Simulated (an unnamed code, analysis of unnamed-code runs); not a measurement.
# V_F-V_F (F2 centre) in LiF (Fm-3m), charge 0, part 2 of 2

How does the lattice of LiF (Fm-3m) respond to V_F-V_F (F2 centre) at charge 0, and which states lie at the filling edge? The model is a cell of 64 host atoms with 2 F taken out.

unnamed code; plane-wave PAW DFT, r2SCAN; relaxation and single points of a defect supercell.

So far: Starting point; Geometry, r2SCAN.

### Step 3. Single point

Level of this step: plane-wave PAW DFT, r2SCAN; single point of a neutral defect supercell on the structure relaxed with r2SCAN (unnamed code).

This run also reports how far each state near the gap is spread, and the spin density at the nuclei.

Input file q0_M2.point/input.yaml:

```yaml
crystal:
  checkpoint: "../q0_M2.relax_smeared.run"
  host: checkpoint
basis:
  ecutwfc: 500
  xc_grid: 2
hamiltonian:
  xc: r2scan
kpoints:
  mp_grid: { grid: [1, 1, 1] }
magnetization:
  spin_polarized: true
  initial_magnetization: 2
  spin_locking: { lock_magnetization: hard }
scf:
  occupations: { method: fermi_dirac, width: 0.01 }
  max_iter: 100
output:
  forces: true
  eigenvalues: true
  charged_corrections:
    epsilon: 2.09
    static_epsilon: 9.0
    defect_position: [0.25, 0.375, 0.375]
  eigenstates: { localisation: true }
  populations: true
  efg: {}
  band_densities: [{ bands: [v1, v1] }, { bands: [c1, c1] }]
  write_density: true
  write_potential: true
  volumetric_format: npy
checkpoint:
  read: "../q0_M2.relax_smeared.run"
  write: "../q0_M2.point.run"
  compress: false
  write_wavefunctions: false
  write_every: 100000
```

The run is started by

```bash
dft run input.yaml --threads 4 --pin off --max-ram 14131MiB --backend cpu --events-out ev --progress --plain --runs-dir out
```

Numbers of over 12 decimals in the logs are rounded to 6 here.

Output:

```text
[...]
crystal.checkpoint: the structure is that of <dir>, a `relax` run, at its step 4: its result, under r2scan at a charge of 0 e; 62 atoms read, 0 with a starting moment; crystal.structure_sha256 for this input is
[...]
Crystal: 62 atoms, lattice volume = 508.030 Å³
Basis set: ecut = 500 eV, 12965 PW (Γ), exchange–correlation on 120×120×120 points (8 copies of the dense FFT grid, shifted against one another)
Bands: 216, of which v1, the nominal top of the filled ones, is band 153 counted from 1 (152 counted from 0)
Symmetry: 1 space group operations
[...]
k-points: 1
[...]
Stability of the state it starts from, as read at its close in the collinear treatment: not read, because the mixer in use, unlike msr1, does not test its closes by its own steps (another_mixer); its run was given moments
Starting moments: Σ|m| = 2 μB on 62 of 62 sites; this step starts from the density that it was given
[...]
SCF iter   1: F=—  HF=-30957.792303 eV  |F-HF|=—  |Δ(HF+E_count)|=         —  Δρ=1.12e-6 (↑1.12e-6 ↓1.12e-6)  dr2=1.17e-8  dr2_τ=6.43e-10  dr2_m=8.94e-12  M=2.000 μB ∫|m|=2.029 μB  β_m=1.20  ethr=1.21e-11  ⟨swp⟩=3.5  Hψ=1036  notcnv=0
[...]
SCF iter   2: F=-30957.792303 eV  HF=-30957.792303 eV  |F-HF|=5.07e-9  |Δ(HF+E_count)|=   4.59e-9  Δρ=8.37e-7 (↑8.37e-7 ↓8.37e-7)  dr2=6.94e-9  dr2_τ=3.55e-10  dr2_m=3.86e-13  M=2.000 μB ∫|m|=2.029 μB  ethr=3.82e-12  ⟨swp⟩=4.5  Hψ=1360  notcnv=0
SCF 1 converged in 2 iterations: F = -30957.792303 eV  dr2 = 6.94e-9
[...]
this state was not tested for a lower state beside it, because the mixer in use, unlike msr1, does not test its closes by its own steps (another_mixer; see scf.mixing.algorithm and scf.lower_state_search)
SCF converged after 2 iterations
Magnetization: 2.0000 μB (154.0000 up, 152.0000 down)
Absolute magnetization: 2.0300 μB (∫|ρ↑−ρ↓|, with the PAW one-centre terms)
[...]
Per-site moments (μB) at R_I (Å): [(4.063779864035362e-5, 0.821849), (0.016463, 0.808765), (0.017133, 0.802972), [... 59 left out ...]
Free energy (F): -30957.792303 eV
[...]
Internal energy: -30957.792303 eV  (E = F + TS)
E sigma→0 (E₀):  -30957.792303 eV
Fermi energy:    7.576807 (↑ 8.981193, ↓ 4.143945) eV
[...]
--- Forces (eV/Å), atoms counted from 1 ---
  atom   1  Li     0.00037854     0.00092823     0.00009441
  atom   2  Li     0.00099405    -0.00017571    -0.00011562
  [... 8 atoms left out ...]
  atom  11  Li    -0.00019533     0.00024830    -0.00028598
  [... 1 atom left out ...]
  atom  13  F     -0.00182009     0.00019531     0.00001944
  [... 4 atoms left out ...]
  atom  18  Li     0.00000568     0.00012719     0.00038021
  [... 1 atom left out ...]
  atom  20  F     -0.00117234    -0.00160503     0.00077281
  [... 3 atoms left out ...]
  atom  24  Li     0.00093464     0.00010954    -0.00011996
  [... 7 atoms left out ...]
  atom  32  Li    -0.00118279    -0.00019155    -0.00005011
  [... 11 atoms left out ...]
  atom  44  F      0.00148838    -0.00012698    -0.00062615
  [... 6 atoms left out ...]
  atom  51  F      0.00105133     0.00011677     0.00022153
  [... 3 atoms left out ...]
  atom  55  Li    -0.00154827     0.00005069    -0.00038942
  [... 7 atoms left out ...]
  max |Σ_I F_I| component: 2.32e-3 eV/Å
--- PAW observables at the nuclei: V_zz in 10²¹ V/m², potentials from the cell's mean, atoms counted from 1 ---
  [... 2 lines on atoms farther from the defect left out ...]
  atom   2  Li V_zz =    -0.025459   η = 0.0981   by run symmetry: allowed
            electrostatic potential = -167.275488 V   contact ρ = 94.057764 e/Å³   contact ρ_s (e/Å³): all electrons +0.139020, valence +0.130429
  [... 16 lines on atoms farther from the defect left out ...]
  atom  11  Li V_zz =    +0.034258   η = 0.0865   by run symmetry: allowed
[...]
atom  13  F  V_zz =    +0.277481   η = 0.1687   by run symmetry: allowed
[...]
atom  18  Li V_zz =    +0.034478   η = 0.0828   by run symmetry: allowed
[...]
atom  20  F  V_zz =    +0.276816   η = 0.1768   by run symmetry: allowed
[...]
atom  24  Li V_zz =    -0.025535   η = 0.0905   by run symmetry: allowed
[...]
atom  32  Li V_zz =    -0.025289   η = 0.0993   by run symmetry: allowed
[...]
atom  44  F  V_zz =    +0.277426   η = 0.1682   by run symmetry: allowed
[...]
atom  51  F  V_zz =    +0.276969   η = 0.1734   by run symmetry: allowed
[...]
atom  55  Li V_zz =    -0.025257   η = 0.0940   by run symmetry: allowed
[...]
--- Band table (eV) ---
[...]
--- Löwdin populations: 62 sites ---
  site symbol       q [e]    m [muB]
     0     Li      2.2074     0.0018
     1     Li      2.2811     0.0997
  [... 8 atoms left out ...]
    10     Li      2.3381     0.1838
  [... 1 atom left out ...]
    12      F      7.7445     0.0177
  [... 4 atoms left out ...]
    17     Li      2.3382     0.1839
  [... 1 atom left out ...]
    19      F      7.7445     0.0177
  [... 3 atoms left out ...]
    23     Li      2.2811     0.0997
  [... 7 atoms left out ...]
    31     Li      2.2811     0.0997
  [... 11 atoms left out ...]
    43      F      7.7445     0.0177
  [... 6 atoms left out ...]
    50      F      7.7445     0.0177
  [... 3 atoms left out ...]
    54     Li      2.2810     0.0996
  [... 7 atoms left out ...]
  spilling = 0.007018 (of n_electrons = 306.000000)
--- Band densities, each state counted as filled ---
  window                                       electrons  max residual (eV)  cut levels
  bands: [v1, v1]                    1.000000 + 1.000000             2.0e-4           0
  bands: [c1, c1]                    1.000000 + 1.000000             2.0e-4           0
```

The job ended after 24 s (4 threads of Arm Neoverse V1, shared host; peak memory 1.1 GiB).

States next to the filling edge at the first k-point, on the run's own zero (eigenstates.tsv). The participation number counts the atoms that a state is spread over, of 62; bands count from 0.

| spin | band | energy (eV) | occupation | participation | largest share on | share |
| --- | --- | --- | --- | --- | --- | --- |
| down | 146 | 0.043 | 1.00 | 21.2 | F12 | 0.07 |
| down | 147 | 0.057 | 1.00 | 17.6 | F43 | 0.06 |
| down | 148 | 0.057 | 1.00 | 17.6 | F44 | 0.06 |
| down | 149 | 0.234 | 1.00 | 31.7 | F38 | 0.05 |
| down | 150 | 0.235 | 1.00 | 30.9 | F38 | 0.04 |
| down | 151 | 0.248 | 1.00 | 31.6 | F14 | 0.04 |
| down | 152 | 8.035 | 0.00 | 12.1 | Li11 | 0.17 |
| down | 153 | 9.142 | 0.00 | 15.1 | Li11 | 0.09 |
| down | 154 | 11.063 | 0.00 | 56.4 | Li11 | 0.04 |
| down | 155 | 12.060 | 0.00 | 27.3 | Li2 | 0.07 |
| down | 156 | 12.141 | 0.00 | 34.9 | Li18 | 0.05 |
| up | 148 | 0.041 | 1.00 | 17.2 | F43 | 0.08 |
| up | 149 | 0.222 | 1.00 | 31.4 | F38 | 0.05 |
| up | 150 | 0.223 | 1.00 | 30.8 | F7 | 0.04 |
| up | 151 | 0.236 | 1.00 | 31.4 | F45 | 0.04 |
| up | 152 | 5.866 | 1.00 | 10.7 | Li11 | 0.18 |
| up | 153 | 7.118 | 1.00 | 14.1 | Li11 | 0.10 |
| up | 154 | 10.844 | 0.00 | 47.1 | Li11 | 0.06 |
| up | 155 | 11.518 | 0.00 | 20.5 | Li2 | 0.09 |
| up | 156 | 11.526 | 0.00 | 29.9 | Li3 | 0.06 |
| up | 157 | 11.856 | 0.00 | 22.8 | Li11 | 0.10 |
| up | 158 | 12.045 | 0.00 | 22.5 | Li11 | 0.10 |

Under r2SCAN at the zone centre alone, the highest filled state is spin up, spread over 14 of 62 atoms, and the lowest empty one, 0.92 eV above it, is spin down, spread over 12 of 62 atoms.

Valence electrons by atom (Löwdin), nearest atoms first, with the excess over far atoms of the same element, which can also hold differences between inequivalent host sites (the log counts sites from 0):

| atom | distance from the centre (Å) | electrons | excess |
| --- | --- | --- | --- |
| Li11 | 1.45 | 2.338 | 0.130 |
| Li18 | 1.46 | 2.338 | 0.130 |
| F44 | 2.46 | 7.744 | 0.002 |
| F13 | 2.46 | 7.744 | 0.002 |
| F51 | 2.46 | 7.744 | 0.002 |
| F20 | 2.47 | 7.744 | 0.002 |
| Li55 | 2.47 | 2.281 | 0.073 |
| Li32 | 2.47 | 2.281 | 0.073 |

The atoms' spheres hold 0.40 of the 2 μB, none over 0.04 μB.

Contact couplings A = (2/3) μ0 ge μB gN μN ρs / (2S h), for each element's most abundant magnetic isotope:

| atom | isotope | distance from the centre (Å) | contact spin density (e/Å³) | A (MHz) |
| --- | --- | --- | --- | --- |
| F13 | 19F | 2.46 | 0.344 | 107.4 |
| F20 | 19F | 2.47 | 0.344 | 107.3 |
| F51 | 19F | 2.46 | 0.344 | 107.3 |
| F44 | 19F | 2.46 | 0.344 | 107.3 |
| F22 | 19F | 3.17 | 0.226 | 70.5 |
| F23 | 19F | 3.17 | 0.226 | 70.4 |
| F14 | 19F | 3.16 | 0.226 | 70.4 |
| F15 | 19F | 3.16 | 0.226 | 70.3 |
| F6 | 19F | 3.75 | 0.184 | 57.2 |
| F28 | 19F | 3.74 | 0.184 | 57.2 |

Spin density in the bc plane at fractional x = 0.250, through the centre, with atoms of Li and F within 0.45 Å of it.

Ten even steps from '_' (0.00 e/Å³) to '@' (0.10 e/Å³), each cell a mean:
```
__________..______________________________..
____________________________________________
____________________________________________
____________________________________________
______________________..__________..________
__________::==________________..==__________
__________....____........______..__________
________________..--======::..______________
______________..--++**##**==::______________
__________....::==##%%@@%%**==..____________
::..____..::..--++%%@@@@@@##==..__..________
==..____......--**##@@@@%%**==..____________
______..::----==**####%%##++--..____________
____..--==++**********++++--..______________
__..--++##%%%%##**++----::..________________
__..==**%%@@@@%%**--......____..==__________
__..==##@@@@@@%%**--..::..____..::________..
__..--**%%@@%%##++::....____________________
____::==**##**++--..________________________
____..::--====--..__________________________
..______........____....____________________
==::________________==::____________________
```
Columns run along b (8.0 Å), rows up along c (8.0 Å). Atoms in or near the plane, at fractional coordinates: Li at (0.00, 0.25), Li at (0.25, 0.99), F at (0.00, 0.00), Li at (0.00, 0.75), Li at (0.25, 0.50), F at (0.00, 0.50), F at (0.25, 0.75), Li at (0.50, 0.25), Li at (0.75, 0.00), F at (0.50, 0.00), F at (0.75, 0.25), Li at (0.50, 0.75), Li at (0.76, 0.50), F at (0.75, 0.75).

Valence density in the bc plane at fractional x = 0.250, through the centre, with atoms of Li and F within 0.45 Å of it. It is the smooth field of the valence electrons, not physical close to the nuclei.

Values in units of 1e0 e/Å³, 12 rows by 16 columns, each cell a mean:
```
5.0 1.1 0.1 1.5 2.6 0.3 0.4 3.2 5.1 1.2 0.1 1.2 2.3 0.3 0.5 3.4
0.3 0.1 0.1 0.5 0.7 0.2 0.1 0.2 0.3 0.1 0.1 0.5 0.7 0.2 0.1 0.2
4.2 0.4 0.6 5.2 7.8 1.6 0.2 2.3 4.6 0.5 0.6 5.0 8.0 1.8 0.2 2.3
2.1 0.2 0.5 3.2 4.7 1.1 0.1 0.9 1.9 0.2 0.4 3.1 4.8 1.1 0.1 1.2
0.6 0.2 0.1 0.2 0.3 0.1 0.1 0.1 0.1 0.1 0.1 0.2 0.3 0.1 0.1 0.5
7.8 1.6 0.2 2.8 4.2 0.3 0.1 0.1 0.1 0.1 0.1 1.9 4.6 0.6 0.7 5.2
4.8 1.1 0.1 1.1 1.7 0.2 0.1 0.1 0.1 0.1 0.1 0.9 2.2 0.3 0.5 3.2
0.3 0.1 0.1 0.1 0.1 0.1 0.1 0.1 0.1 0.1 0.1 0.4 0.6 0.2 0.1 0.2
3.7 0.3 0.1 0.1 0.1 0.1 0.1 1.7 4.0 0.5 0.6 4.9 7.8 1.7 0.2 2.5
2.2 0.2 0.1 0.1 0.1 0.1 0.1 1.1 2.7 0.3 0.4 3.2 5.1 1.2 0.2 1.5
0.6 0.2 0.1 0.1 0.1 0.1 0.1 0.4 0.6 0.2 0.1 0.2 0.3 0.1 0.1 0.5
7.6 1.6 0.2 2.1 3.7 0.3 0.6 4.9 7.8 1.7 0.2 2.1 4.2 0.4 0.6 5.1
```
Columns run along b (8.0 Å), rows up along c (8.0 Å). Atoms in or near the plane, at fractional coordinates: Li at (0.00, 0.25), Li at (0.25, 0.99), F at (0.00, 0.00), Li at (0.00, 0.75), Li at (0.25, 0.50), F at (0.00, 0.50), F at (0.25, 0.75), Li at (0.50, 0.25), Li at (0.75, 0.00), F at (0.50, 0.00), F at (0.75, 0.25), Li at (0.50, 0.75), Li at (0.76, 0.50), F at (0.75, 0.75).

Electrostatic potential energy in the bc plane at fractional x = 0.250, through the centre, with atoms of Li and F within 0.45 Å of it. With pseudopotentials it is smooth inside the atoms' cores, unlike the true potential.

Ten even steps from '0' (-39 eV) to '9' (10 eV), each cell a mean:
```
0388523797103885237961
5899766899658998678996
8999988999889999899999
6799856998667898569987
2588301697325883016973
1488200597314882005862
4689623898656896238985
8899988999888999889998
8999878999999998889998
2598645899999997457983
0288413699999985126850
0388534799999986336861
6899877899999998778997
8999999999999999999999
6899999998768998569987
3589999997435884016873
1589999997314782005862
4689999998546896237975
8899999999888999889998
8999888999889998889998
2698755898325986457983
0288413686002884126850
```
Columns run along b (8.0 Å; values clipped at the 3rd and 97th percentile), rows up along c (8.0 Å). Atoms in or near the plane, at fractional coordinates: Li at (0.00, 0.25), Li at (0.25, 0.99), F at (0.00, 0.00), Li at (0.00, 0.75), Li at (0.25, 0.50), F at (0.00, 0.50), F at (0.25, 0.75), Li at (0.50, 0.25), Li at (0.75, 0.00), F at (0.50, 0.00), F at (0.75, 0.25), Li at (0.50, 0.75), Li at (0.76, 0.50), F at (0.75, 0.75).

### Step 4. A twin run

The first relaxation is repeated from another random start, with a change in its input.

Input file q0_M2.try0/input.yaml:

```yaml
crystal:
  lattice:
    - [3.98963446, 0.0, 0.0]
    - [0.0, 3.98963446, 0.0]
    - [0.0, 0.0, 3.98963446]
  atoms:
    - { symbol: Li, position: [0.0, 0.0, 0.0] }
    - { symbol: Li, position: [0.0, 0.5, 0.5] }
    - { symbol: Li, position: [0.5, 0.0, 0.5] }
    - { symbol: Li, position: [0.5, 0.5, 0.0] }
    - { symbol: F, position: [0.0, 0.0, 0.5] }
    - { symbol: F, position: [0.0, 0.5, 0.0] }
    - { symbol: F, position: [0.5, 0.0, 0.0] }
    - { symbol: F, position: [0.5, 0.5, 0.5] }
  supercell: [2, 2, 2]
  defects: [{ vacancy: 30 }, { vacancy: 7 }]
basis:
  ecutwfc: 500
  xc_grid: 2
hamiltonian:
  xc: r2scan
kpoints:
  mp_grid: { grid: [1, 1, 1] }
magnetization:
  spin_polarized: true
  initial_magnetization: 2
  spin_locking: { lock_magnetization: hard }
scf:
  occupations: { method: gaussian, width: 0.2 }
  max_iter: 100
output:
  forces: true
  charged_corrections:
    epsilon: 2.09
    static_epsilon: 9.0
    defect_position: [0.25, 0.375, 0.375]
relax:
  f_tol: 0.01
  max_steps: 40
  random_displacement: { amplitude: 0.05, seed: 4306 }
```

Output:

```text
[...]
Crystal: 62 atoms, lattice volume = 508.030 Å³
Basis set: ecut = 500 eV, 12965 PW (Γ), exchange–correlation on 120×120×120 points (8 copies of the dense FFT grid, shifted against one another)
Bands: 216, of which v1, the nominal top of the filled ones, is band 153 counted from 1 (152 counted from 0)
Symmetry: 1 space group operations
k-points: 1
[...]
Starting moments: Σ|m| = 2 μB on 62 of 62 sites
[...]
SCF iter   1: F=—  HF=-30949.046967 eV  |F-HF|=—  |Δ(HF+E_count)|=         —  Δρ=3.31e-2 (↑2.83e-2 ↓3.31e-2)  dr2=1.13e1  dr2_τ=1.66e-1  dr2_m=2.51e-1  M=2.000 μB ∫|m|=2.053 μB  β_m=1.20  ethr=3.10e-3  ⟨swp⟩=7.0  Hψ=1630  notcnv=0  defer=52
[...]
SCF iter  12: F=-30957.420378 eV  HF=-30957.420379 eV  |F-HF|=1.72e-7  |Δ(HF+E_count)|=   6.98e-7  Δρ=5.54e-6 (↑5.48e-6 ↓5.54e-6)  dr2=4.35e-7  dr2_τ=1.27e-8  dr2_m=2.70e-9  M=2.000 μB ∫|m|=2.030 μB  ethr=4.59e-10  ⟨swp⟩=3.0  Hψ=932  notcnv=0
SCF 1 converged in 12 iterations: F = -30957.420378 eV  dr2 = 4.35e-7
[...]
relax step   1: F+E_penalty+E_count = -30957.42037849 eV  Δ(F+E_penalty+E_count) = +0.000e0 eV  max|allowed force component| = 3.920e-1 eV/Å  Δτ_max = 0.0000 Å  (12 SCF iters, dr2 threshold 2.50e-6 eV, accepted)
[...]
relax step   2: F+E_penalty+E_count = -30957.63555169 eV  Δ(F+E_penalty+E_count) = -2.152e-1 eV  max|allowed force component| = 2.151e-1 eV/Å  Δτ_max = 0.0482 Å  (8 SCF iters, dr2 threshold 9.60e-6 eV, accepted)
[...]
atom  13  F      0.00019783     0.00056160    -0.00019752
  [... 4 atoms left out ...]
  atom  18  Li     0.00005049    -0.00040492    -0.00023832
  [... 1 atom left out ...]
  atom  20  F     -0.00044173     0.00098153     0.00087971
  [... 3 atoms left out ...]
  atom  24  Li    -0.00039725    -0.00041503     0.00040990
  [... 7 atoms left out ...]
  atom  32  Li    -0.00061361    -0.00013776    -0.00013815
  [... 11 atoms left out ...]
  atom  44  F      0.00013644     0.00117167     0.00004404
  [... 6 atoms left out ...]
  atom  51  F     -0.00018558     0.00059519     0.00055446
  [... 3 atoms left out ...]
  atom  55  Li     0.00021505     0.00020526     0.00030193
  [... 7 atoms left out ...]
  max |Σ_I F_I| component: 2.18e-3 eV/Å
--- Band table (eV) ---
[...]
--- Relaxed structure (4 steps of the walk, 4 accepted, 0 SCFs on fresh bases) ---
  F+E_penalty+E_count = -30957.79230722 eV   max|allowed force component| = 1.382e-3 eV/Å
  atoms:
    - { symbol: Li, position: [9.753027127311103e-5, -0.000583, 0.000473] }
    - { symbol: Li, position: [-0.003975, 0.249452, 0.250548] }
[...]
- { symbol: Li, position: [0.250312, 0.245018, 0.504645] }
    [... 1 atom left out ...]
    - { symbol: F, position: [-0.001671, 0.248519, 0.501142] }
[...]
- { symbol: Li, position: [0.250323, 0.503594, 0.246063] }
    [... 1 atom left out ...]
    - { symbol: F, position: [-0.001628, 0.500066, 0.249558] }
[...]
- { symbol: Li, position: [-0.003947, 0.499104, 0.500181] }
[...]
- { symbol: Li, position: [0.504572, 0.249443, 0.250543] }
    [... 11 atoms left out ...]
    - { symbol: F, position: [0.502265, 0.248488, 0.501148] }
    [... 6 atoms left out ...]
    - { symbol: F, position: [0.502243, 0.500078, 0.249554] }
    [... 3 atoms left out ...]
    - { symbol: Li, position: [0.504543, 0.499088, 0.500180] }
    [... 7 atoms left out ...]
[key lines of the parts left out:]
SCF converged after 2 iterations
Magnetization: 2.0000 μB (154.0000 up, 152.0000 down)
Free energy (F): -30957.792307 eV
Fermi energy:    7.575647 (↑ 8.980487, ↓ 4.141758) eV
```

It took 72 s on 4 threads; peak memory 1.2 GiB.

What was changed: wide smearing. The energy stays within 0.1 meV, so this change doesn't matter here.

From the caveats of place-levels on the r2SCAN run of this state at the zone centre alone, each cut to its opening words:

- charge 0 (2 μB): its only k-point is the zone centre, where a defect's energies can be off by tenths of an eV or more
- charge 0 (2 μB): flagged: stability check not made

### Step 5. Summary of results

```json
{
  "charge": "0",
  "total moment": "2.00 μB, locked in the input",
  "energy over the lowest state of this charge, uncorrected": "0.05 eV",
  "energy gained in the first finished relaxation of this state as set up": "0.44 eV, from the randomly displaced start",
  "largest displacement from the ideal sites": "0.05 Å",
  "atoms nearest to the centre": "Li 1.45, Li 1.46, F 2.46, F 2.46, F 2.46, F 2.47, Li 2.47, Li 2.47, Li 2.47, Li 2.47 Å",
  "highest filled state at the first k-point": "spin up, spread over 14 of 62 atoms",
  "lowest empty state at the first k-point": "0.92 eV above it, spin down, spread over 12 of 62 atoms",
  "largest contact hyperfine coupling": "107 MHz (19F, F13)"
}
```

What this shows: At charge 0 the cell relaxes by 0.44 eV from its start (a figure that depends in part on that start) in its first finished relaxation; after the last one (r2SCAN) atoms stand up to 0.05 Å from the ideal sites; at the first k-point the highest filled state is spread over 14 of 62 atoms and the lowest empty one lies 0.92 eV above it. place-levels (r2SCAN) holds charge 0 at 0 μB (lowest) and 2 μB (0.05 eV over the lowest), and puts (+1/0) at 6.84 eV above the valence top, with a gap of 10.33 eV. Another run of this charge, with another spin or start, lies 0.05 eV lower under r2SCAN at the zone centre alone, a margin that sampling or further relaxation can turn. The energy fell by 0.437 eV from the randomly displaced start; against the sites as typed, Li11 ends farthest off, by 0.05 Å, once the mean shift is taken out. What this leaves open: sampling at the zone centre alone can move energies of charged and open-shell states by tenths of an eV or more in cells of this size; the images are only 8.0 Å apart; r2SCAN makes the gap too small and tends to spread out bound carriers.

[Logs are printed without paths, hosts, clocks, repeated set-up lines and the standing remarks that a program may print on its own settings, such as how far it seeks lower states.]

[Hosts, paths, dates, database ids (printed as entryN), source tags and the programs' standing remarks are cut or masked in the printed files.]

[A defect's name tells the site on which it was built; relaxed atoms can leave that site.]

[For some hosts the program warned that the k-mesh of the response run may be too coarse for force constants and the static dielectric constant; such warnings are not shown here.]
